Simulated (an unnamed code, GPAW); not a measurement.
## The optics of TiAg2P2 (model structure)

Settings are changed, step by step, from a base run on TiAg2P2 (model structure). The structure is a model built here, which may or may not match a known phase. It was built so: All Cu replaced by Ag and Zr replaced by Ti in the P-3m1 structure of ZrCu2P2. The cell is first relaxed with the unnamed code.

Program: GPAW 26.7.0. Level of theory: DFT, PBE, plane-wave PAW (GPAW data sets), scalar-relativistic, RPA, optical limit. Results are calculated unless marked as measured.

## 1. Set-up

The structure is trigonal, space group P-3m1 (No. 164). Conventional cell: a = 3.855 Å, b = 3.855 Å, c = 6.246 Å, α = 90.00°, β = 90.00°, γ = 120.00°. Nearest to Ag lie 4 P at 2.33 to 2.42 Å. Ti has 6 P at 2.73 Å nearest. Nearest to P lie 4 Ag at 2.33 to 2.42 Å and 3 Ti at 2.73 Å. All Cu replaced by Ag and Zr replaced by Ti in the P-3m1 structure of ZrCu2P2. Farther neighbours are not listed.

## 2. Relaxation

The structure was built or cut out here, so it is relaxed before any spectrum is computed.

This step: DFT, PBE, plane-wave PAW, default files, scalar-relativistic, relaxation (unnamed code).

Input file input.yaml:

```yaml
crystal:
  lattice:
    - [3.8547218146, 2.9e-09, 0.0]
    - [-1.9273609098, 3.3382870145, 0.0]
    - [0.0, 0.0, 6.24587046]
  atoms:
    - { symbol: Ag, position: [0.3333333333, 0.6666666667, 0.63888812] }
    - { symbol: Ag, position: [0.6666666667, 0.3333333333, 0.36111188] }
    - { symbol: Ti, position: [0.0, 0.0, 0.0] }
    - { symbol: P, position: [0.3333333333, 0.6666666667, 0.25217355] }
    - { symbol: P, position: [0.6666666667, 0.3333333333, 0.74782645] }
kpoints:
  mp_grid: { grid: [7, 7, 4] }
scf:
  occupations: { method: fermi_dirac, width: 0.05 }
hamiltonian:
  xc: pbe
output:
  forces: true
  stress: true
relax:
  f_tol: 0.02
  max_steps: 50
  cell: {}
```

Run with:

```bash
$ dft run input.yaml --threads 1 --pin off --max-ram 4096MiB --backend cpu --events-out ev --progress --plain --runs-dir out
```

Numbers of over 12 decimals in the logs are rounded to 6 here.

Log:

```text
Engine: dft, aarch64-unknown-linux-gnu
Pseudopotentials: kind: paw
Pseudopotential: Ag, paw, valence charge 19, recommended cutoff 420 eV (normal), Ag.paw
Pseudopotential: Ti, paw, valence charge 12, recommended cutoff 420 eV (normal), Ti.paw
Pseudopotential: P, paw, valence charge 5, recommended cutoff 420 eV (normal), P.paw
Functional definition: PBE
  parameter kappa = 0.804
[...]
- [3.855818, 2.8941986217636908e-9, 1.1031839623766283e-17]
    - [-1.927909, 3.339236, -1.1031839614204717e-17]
    - [1.7875074926181413e-17, -1.0320179284636559e-17, 6.801829]
  atoms:
    - { symbol: Ag, position: [0.333333, 0.666667, 0.631726] }
    - { symbol: Ag, position: [0.666667, 0.333333, 0.368274] }
    - { symbol: Ti, position: [0, 0, -8.88765650628909e-19] }
    - { symbol: P, position: [0.333333, 0.666667, 0.193539] }
    - { symbol: P, position: [0.666667, 0.333333, 0.806461] }
[key lines of the parts left out:]
SCF converged after 6 iterations
Free energy (F): -19193.383050 eV
Fermi energy:    13.038381 eV
P = ⅓ Tr σ = 0.0061 GPa (0.061 kbar)
```

It took 55 s on 1 thread of Arm Neoverse V1, shared host; peak memory 0.4 GiB.

Relaxation path:

```
step  energy less that of the first step (eV)  largest force component (eV/Å)  pressure (GPa)  volume (Å³)
   1                                   0.0000                          3.6120           15.90        80.37
   2                                  -1.0171                          0.9314            6.45        82.72
   3                                  -1.2727                          0.3976            1.32        86.02
   4                                  -1.3554                          0.1145           -0.02        87.28
   5                                  -1.3611                          0.0386           -0.42        87.70
   6                                  -1.3664                          0.0253           -0.07        87.50
   7                                  -1.3669                          0.0464           -0.30        87.73
   8                                  -1.3675                          0.0073            0.06        87.46
   9                                  -1.3675                          0.0018            0.00        87.51
 10*                                  -1.3709                          0.0019            0.05        87.51
  11                                  -1.3710                          0.0005            0.01        87.58
 12*                                  -1.3710                          0.0005            0.01        87.58
```

Relaxation steps marked * repeat the geometry before them on a plane-wave basis chosen anew for their cell, so energy and pressure can jump there.

The run keeps the 12 symmetry operations that it works with, so distortions that break them were not tested.

```csv
"conventional cell, symmetrised",before,after,change
a (Å),3.855,3.856,+0.0 %
b (Å),3.855,3.856,+0.0 %
c (Å),6.246,6.802,+8.9 %
volume (Å³/atom),16.07,17.52,+9.0 %
```

The atoms that moved most (Å, as changes of fractional coordinates times the final cell):

| atom | dx | dy | dz | length |
| --- | --- | --- | --- | --- |
| P5 | 0.000 | 0.000 | 0.399 | 0.399 |
| P4 | 0.000 | 0.000 | -0.399 | 0.399 |
| Ag2 | 0.000 | 0.000 | 0.049 | 0.049 |
| Ag1 | 0.000 | 0.000 | -0.049 | 0.049 |

The relaxed structure:

```xyz
5
Lattice="3.8558 0.0000 0.0000 -1.9279 3.3392 0.0000 0.0000 0.0000 6.8018" Properties=species:S:1:pos:R:3 pbc="T T T"
Ag    0.0000    2.2262    4.2969
Ag    1.9279    1.1131    2.5049
Ti    0.0000    0.0000    0.0000
P     0.0000    2.2262    1.3164
P     1.9279    1.1131    5.4854
```

The relaxation ends with a largest force component of 4.9e-4 eV/Å and a pressure of 0.01 GPa.

## 3. Ground state

The self-consistent density comes first; it also tells whether there is a gap, which decides the occupations and the need for a Drude term.

This step: DFT, PBE, plane-wave PAW (GPAW data sets), scalar-relativistic, ground state (GPAW 26.7.0).

Input file gs.py:

```python
from ase import Atoms
from ase.dft.bandgap import bandgap
from gpaw import GPAW, PW, FermiDirac

atoms = Atoms(['Ag', 'Ag', 'Ti', 'P', 'P'],
              cell=[[3.855818179517, 0.000000002922, 0.000000000000],
                    [-1.927909092289, 3.339236494374, 0.000000000000],
                    [0.000000000000, 0.000000000000, 6.801829469900]],
              scaled_positions=[[0.333333333333, 0.666666666667, 0.631725580200],
                                [0.666666666667, 0.333333333333, 0.368274419800],
                                [0.000000000000, 0.000000000000, 1.000000000000],
                                [0.333333333333, 0.666666666667, 0.193539138800],
                                [0.666666666667, 0.333333333333, 0.806460861200]],
              pbc=[True, True, True])
atoms.calc = GPAW(mode=PW(500), xc='PBE', kpts={'size': (7, 7, 4), 'gamma': True},
                  occupations=FermiDirac(0.05), maxiter=150, txt='gs.txt')
print('energy (eV)', atoms.get_potential_energy())
print('Fermi level (eV)', atoms.calc.get_fermi_level())
print('valence electrons', atoms.calc.get_number_of_electrons())
print('gap (eV)', bandgap(atoms.calc, output=None)[0])
print('direct gap (eV)', bandgap(atoms.calc, direct=True, output=None)[0])
atoms.calc.write('gs.gpw')
```

Run with:

```bash
$ OMP_NUM_THREADS=1 python gs.py
```

Log:

```text
__  _  _
 | _ |_)|_||  |
 |__||  | ||/\| - 26.7.0

Versions:
  Python: 3.12.14
  ASE:    3.29.0
  Numpy:  2.5.5
  Scipy:  1.18.1
  Libxc:  7.0.0

Input parameters:
  mode=PW(ecut=500.0),
  kpts=MonkhorstPack(size=(7, 7, 4), gamma=True),
  maxiter=150,
  occupations=Occupations(name='fermi-dirac', width=0.05, fixmagmom=False),
  xc=XC(name='PBE')

Diagonalizing LCAO Hamiltonian
Converting LCAO to pw mode

       Ti
[...]
| band index |      eig [eV] | occ [0-2] |
|          0 |       -49.831 |     2.000 |
|        ... |               |           |
|         21 |         3.893 |     2.000 |
|         22 |         4.031 |     2.000 |
[...]
|         36 |        14.240 |     0.000 |
|         37 |        14.240 |     0.000 |

No gap
No difference between direct/indirect transitions

--- standard output ---
energy (eV) -24.294148
Fermi level (eV) 8.099083
valence electrons 56.0
gap (eV) 0.0
direct gap (eV) 0.0
[key lines of the parts left out:]
Converged in 10 steps
Free energy:     -24.300814
dipole moment: (-6.134824, -10.625828, -21.644190)  # |e|*Ang
```

Numbers from this step:

```
energy       : -24.29 eV
Fermi energy : 8.099 eV
electrons    : 56
```

There are states at the Fermi level within the smearing, so the occupations stay smeared and the carriers get a Drude term.

## 4. Bands for the response

The response needs many more empty bands than the density does.

This step: DFT, PBE, plane-wave PAW (GPAW data sets), scalar-relativistic, bands at fixed density (GPAW 26.7.0).

Input file nscf.py:

```python
from ase.dft.bandgap import bandgap
from gpaw import GPAW, FermiDirac

calc = GPAW('gs.gpw').fixed_density(kpts={'size': (9, 9, 5), 'gamma': True}, nbands=64, convergence={'bands': 58},
                                    occupations=FermiDirac(0.05), txt='nscf.txt')
print('gap (eV)', bandgap(calc, output=None)[0])
print('direct gap (eV)', bandgap(calc, direct=True, output=None)[0])
print('top band over the Fermi level (eV)', min(calc.get_eigenvalues(kpt=k)[57] for k in range(len(calc.get_ibz_k_points()))) - calc.get_fermi_level())
calc.write('full.gpw', mode='all')
```

Run with:

```bash
$ OMP_NUM_THREADS=1 python nscf.py
```

Log:

```text
Diagonalizing LCAO Hamiltonian
Converting LCAO to pw mode
convergence criteria:
- Maximum integral of absolute [eigenst]ate change: 4e-08 eV^2 / valence electron
maximum number of iterations: 150

SCF iterations
|iter     |      energy | eigst |  dens |
|iter:   1||             | +2.49 |       |
|iter:   2||             | +1.38 |       |
|iter:   3||             | -0.05 |       |
[...]
|iter:   9||             | -5.94 |       |
|iter:  10||             | -6.82 |       |
|iter:  11||             | -7.55c|       |
SCF steps: 11
  __  _  _
 | _ |_)|_||  |
 |__||  | ||/\| - 26.7.0

Versions:
  Python: 3.12.14
  ASE:    3.29.0
  Numpy:  2.5.5
  Scipy:  1.18.1
  Libxc:  7.0.0

Input parameters:
  mode=PW(ecut=500.0),
  convergence={'bands': 58},
  gpts=array([20, 20, 36]),
  kpts=MonkhorstPack(size=(9, 9, 5), gamma=True),
  maxiter=150,
  nbands=64,
  occupations=Occupations(name='fermi-dirac', width=0.05, fixmagmom=False),
  parallel={},
  xc=XC(name='PBE')

--- standard output ---
gap (eV) 0.0
direct gap (eV) 0.0
top band over the Fermi level (eV) 18.964310
```

## 5. Dielectric function, RPA

Local fields let the induced charge screen the field inside the cell, which as a rule lowers ε, most along directions where the density is uneven.

This step: DFT, PBE, plane-wave PAW (GPAW data sets), scalar-relativistic, RPA, optical limit (GPAW 26.7.0).

Input file df.py:

```python
from gpaw.response.df import DielectricFunction

df = DielectricFunction('full.gpw', frequencies={'type': 'nonlinear', 'domega0': 0.03, 'omega2': 8},
                        ecut=60,
                        eta=0.2,
                        nbands=58,
                        rate=0.1,
                        txt='df.txt')
for direction in ['x', 'z']:
    df.get_dielectric_function(xc='RPA', direction=direction, filename=f'df_{direction}.csv')
```

Run with:

```bash
$ OMP_NUM_THREADS=1 python df.py
```

Log:

```text
Using integrator: PointIntegrator
NonLinearFrequencyDescriptor(from 0.000 to 79.533 eV, 519 points)
Nonperiodic BCs:  [False False False]
Using integrator: PointIntegrator
NonLinearFrequencyDescriptor(from 0.000 to 79.533 eV, 519 points)
Nonperiodic BCs:  [False False False]
Using integrator: PointIntegrator

Calculating chi0 body with:
    Ground state adapter containing:
    Number of spins: 1
    Number of kpoints: 405
    Number of irreducible kpoints: 50
    Number of completely occupied states: 25
    Number of partially occupied states: 31

[...]
Integral kind: spectral function wings

Calculating drude chi0 with:
    Number of frequency points:519
    Plasma frequency decay rate: 0.1 eV

    Ground state adapter containing:
    Number of spins: 1
    Number of kpoints: 405
    Number of irreducible kpoints: 50
    Number of completely occupied states: 25
    Number of partially occupied states: 31

Symmetries of q_c:
    Direct symmetries (Uq -> q): 12
    Indirect symmetries (TUq -> q): 0
In total 12 allowed symmetries.

50 groups of equivalent kpoints. 87.654321% reduction.

Integral kind: intraband
Plasma frequency:
[[1.3 -0.j 0.  +0.j 0.  -0.j]
 [0.  +0.j 1.3 -0.j 0.  +0.j]
 [0.  -0.j 0.  +0.j 1.64-0.j]]
```

Sum at mesh points, not converged in k. Table of Im ε by photon energy; read off at these points:

```csv
photon energy (eV),E ∥ x,E ∥ z
0.50,34.1,52.1
0.62,38.1,38.6
1.00,27.8,18.0
1.50,22.5,13.3
2.00,20.7,12.6
2.50,19.2,11.2
3.00,14.2,13.9
3.50,8.97,17.1
4.00,6.72,13.2
4.50,6.43,9.35
5.00,6.06,8.16
5.50,5.61,6.38
6.00,5.68,5.21
6.50,5.86,4.07
7.00,5.57,3.98
7.50,5.56,3.61
8.00,4.49,3.27
8.50,3.41,2.96
9.00,2.59,2.36
9.50,2.37,2.08
10.00,2.15,1.98
10.50,1.92,1.91
11.00,1.65,1.71
11.50,1.58,1.63
12.00,1.53,1.61
12.50,1.34,1.61
13.00,1.20,1.32
13.50,1.12,1.18
14.00,1.03,1.05
14.50,0.922,0.944
15.00,0.798,0.941
15.50,0.754,0.832
16.00,0.709,0.823
16.50,0.676,0.744
17.00,0.621,0.649
17.50,0.538,0.615
18.00,0.516,0.599
18.50,0.507,0.560
```

The Im ε (E ∥ x) has its highest peak at 0.619 eV.

## 6. ALDA kernel

ALDA on top of RPA lets exchange and correlation respond too.

This step: DFT, PBE, plane-wave PAW (GPAW data sets), scalar-relativistic, linear-response TDDFT with the ALDA kernel, optical limit (GPAW 26.7.0).

Changes to df.py since step 5:

```diff
@@ -9,2 +9,2 @@
 for direction in ['x', 'z']:
-    df.get_dielectric_function(xc='RPA', direction=direction, filename=f'df_{direction}.csv')
+    df.get_dielectric_function(xc='ALDA', direction=direction, filename=f'df_{direction}.csv')
```

Run with:

```bash
$ OMP_NUM_THREADS=1 python df.py
```

Log:

```text
Using integrator: PointIntegrator
NonLinearFrequencyDescriptor(from 0.000 to 79.533 eV, 519 points)
Nonperiodic BCs:  [False False False]
Using integrator: PointIntegrator
NonLinearFrequencyDescriptor(from 0.000 to 79.533 eV, 519 points)
Nonperiodic BCs:  [False False False]
Using integrator: PointIntegrator

Calculating chi0 body with:
    Ground state adapter containing:
    Number of spins: 1
    Number of kpoints: 405
    Number of irreducible kpoints: 50
    Number of completely occupied states: 25
    Number of partially occupied states: 31

[...]
Integral kind: spectral function wings

Calculating drude chi0 with:
    Number of frequency points:519
    Plasma frequency decay rate: 0.1 eV

    Ground state adapter containing:
    Number of spins: 1
    Number of kpoints: 405
    Number of irreducible kpoints: 50
    Number of completely occupied states: 25
    Number of partially occupied states: 31

Symmetries of q_c:
    Direct symmetries (Uq -> q): 12
    Indirect symmetries (TUq -> q): 0
In total 12 allowed symmetries.

50 groups of equivalent kpoints. 87.654321% reduction.

Integral kind: intraband
Plasma frequency:
[[1.3 -0.j 0.  +0.j 0.  -0.j]
 [0.  +0.j 1.3 -0.j 0.  +0.j]
 [0.  -0.j 0.  +0.j 1.64-0.j]]
```

The Im ε, E ∥ x has structure finer than the step of the table below, so its rows give means over 1 eV, whole bins alone (the curve runs from 0.305 to 18.9 eV). Peaks (eV: height): base run 0.6: 38.1; ALDA kernel 0.6: 38.2.

The runs together, line E ∥ x. Table of Im ε, E ∥ x by photon energy; means over each step:

```
photon energy (eV)  base run  ALDA kernel
                 1      29.4         29.6
                 2      20.7         21.1
                 3      13.8         14.0
                 4      7.11         7.14
                 5      6.03         6.09
                 6      5.70         5.89
                 7      5.60         5.79
                 8      4.52         4.58
                 9      2.72         2.74
                10      2.17         2.19
                11      1.68         1.69
                12      1.51         1.53
                13      1.22         1.23
                14      1.02         1.03
                15     0.807        0.803
                16     0.717        0.712
                17     0.612        0.607
                18     0.519        0.511
```

## 7. Results

**Reading.** The carriers' damping of 0.1 eV is typed, not computed; it shapes the response at the lowest energies. The curves end at 19 eV, about where the summed bands run out. In this version of GPAW the matrix elements of the optical limit are incomplete, which can lower ε − 1 by up to a tenth where first-row anions or d states rule, and shift it by more in d metals. GPAW's carrier term has the form −ωp²/(ω + i·rate)², which damps like twice the rate and fails at low energy, so the curves leave the lowest energies out. In the base run the sum runs over mesh points 0.21 Å⁻¹ apart with no interpolation, so peaks are partly noise of the mesh, and the Drude plasma energy, a sum over the Fermi surface, isn't converged.

[Machine, clock and banner lines and Python warnings are left out of the logs.]

[Logs are printed without paths, hosts, clocks, repeated set-up lines and the standing remarks that a program may print on its own settings, such as how far it seeks lower states.]

[Hosts, paths, dates, database ids (printed as entryN), source tags and the programs' standing remarks are cut or masked in the printed files.]
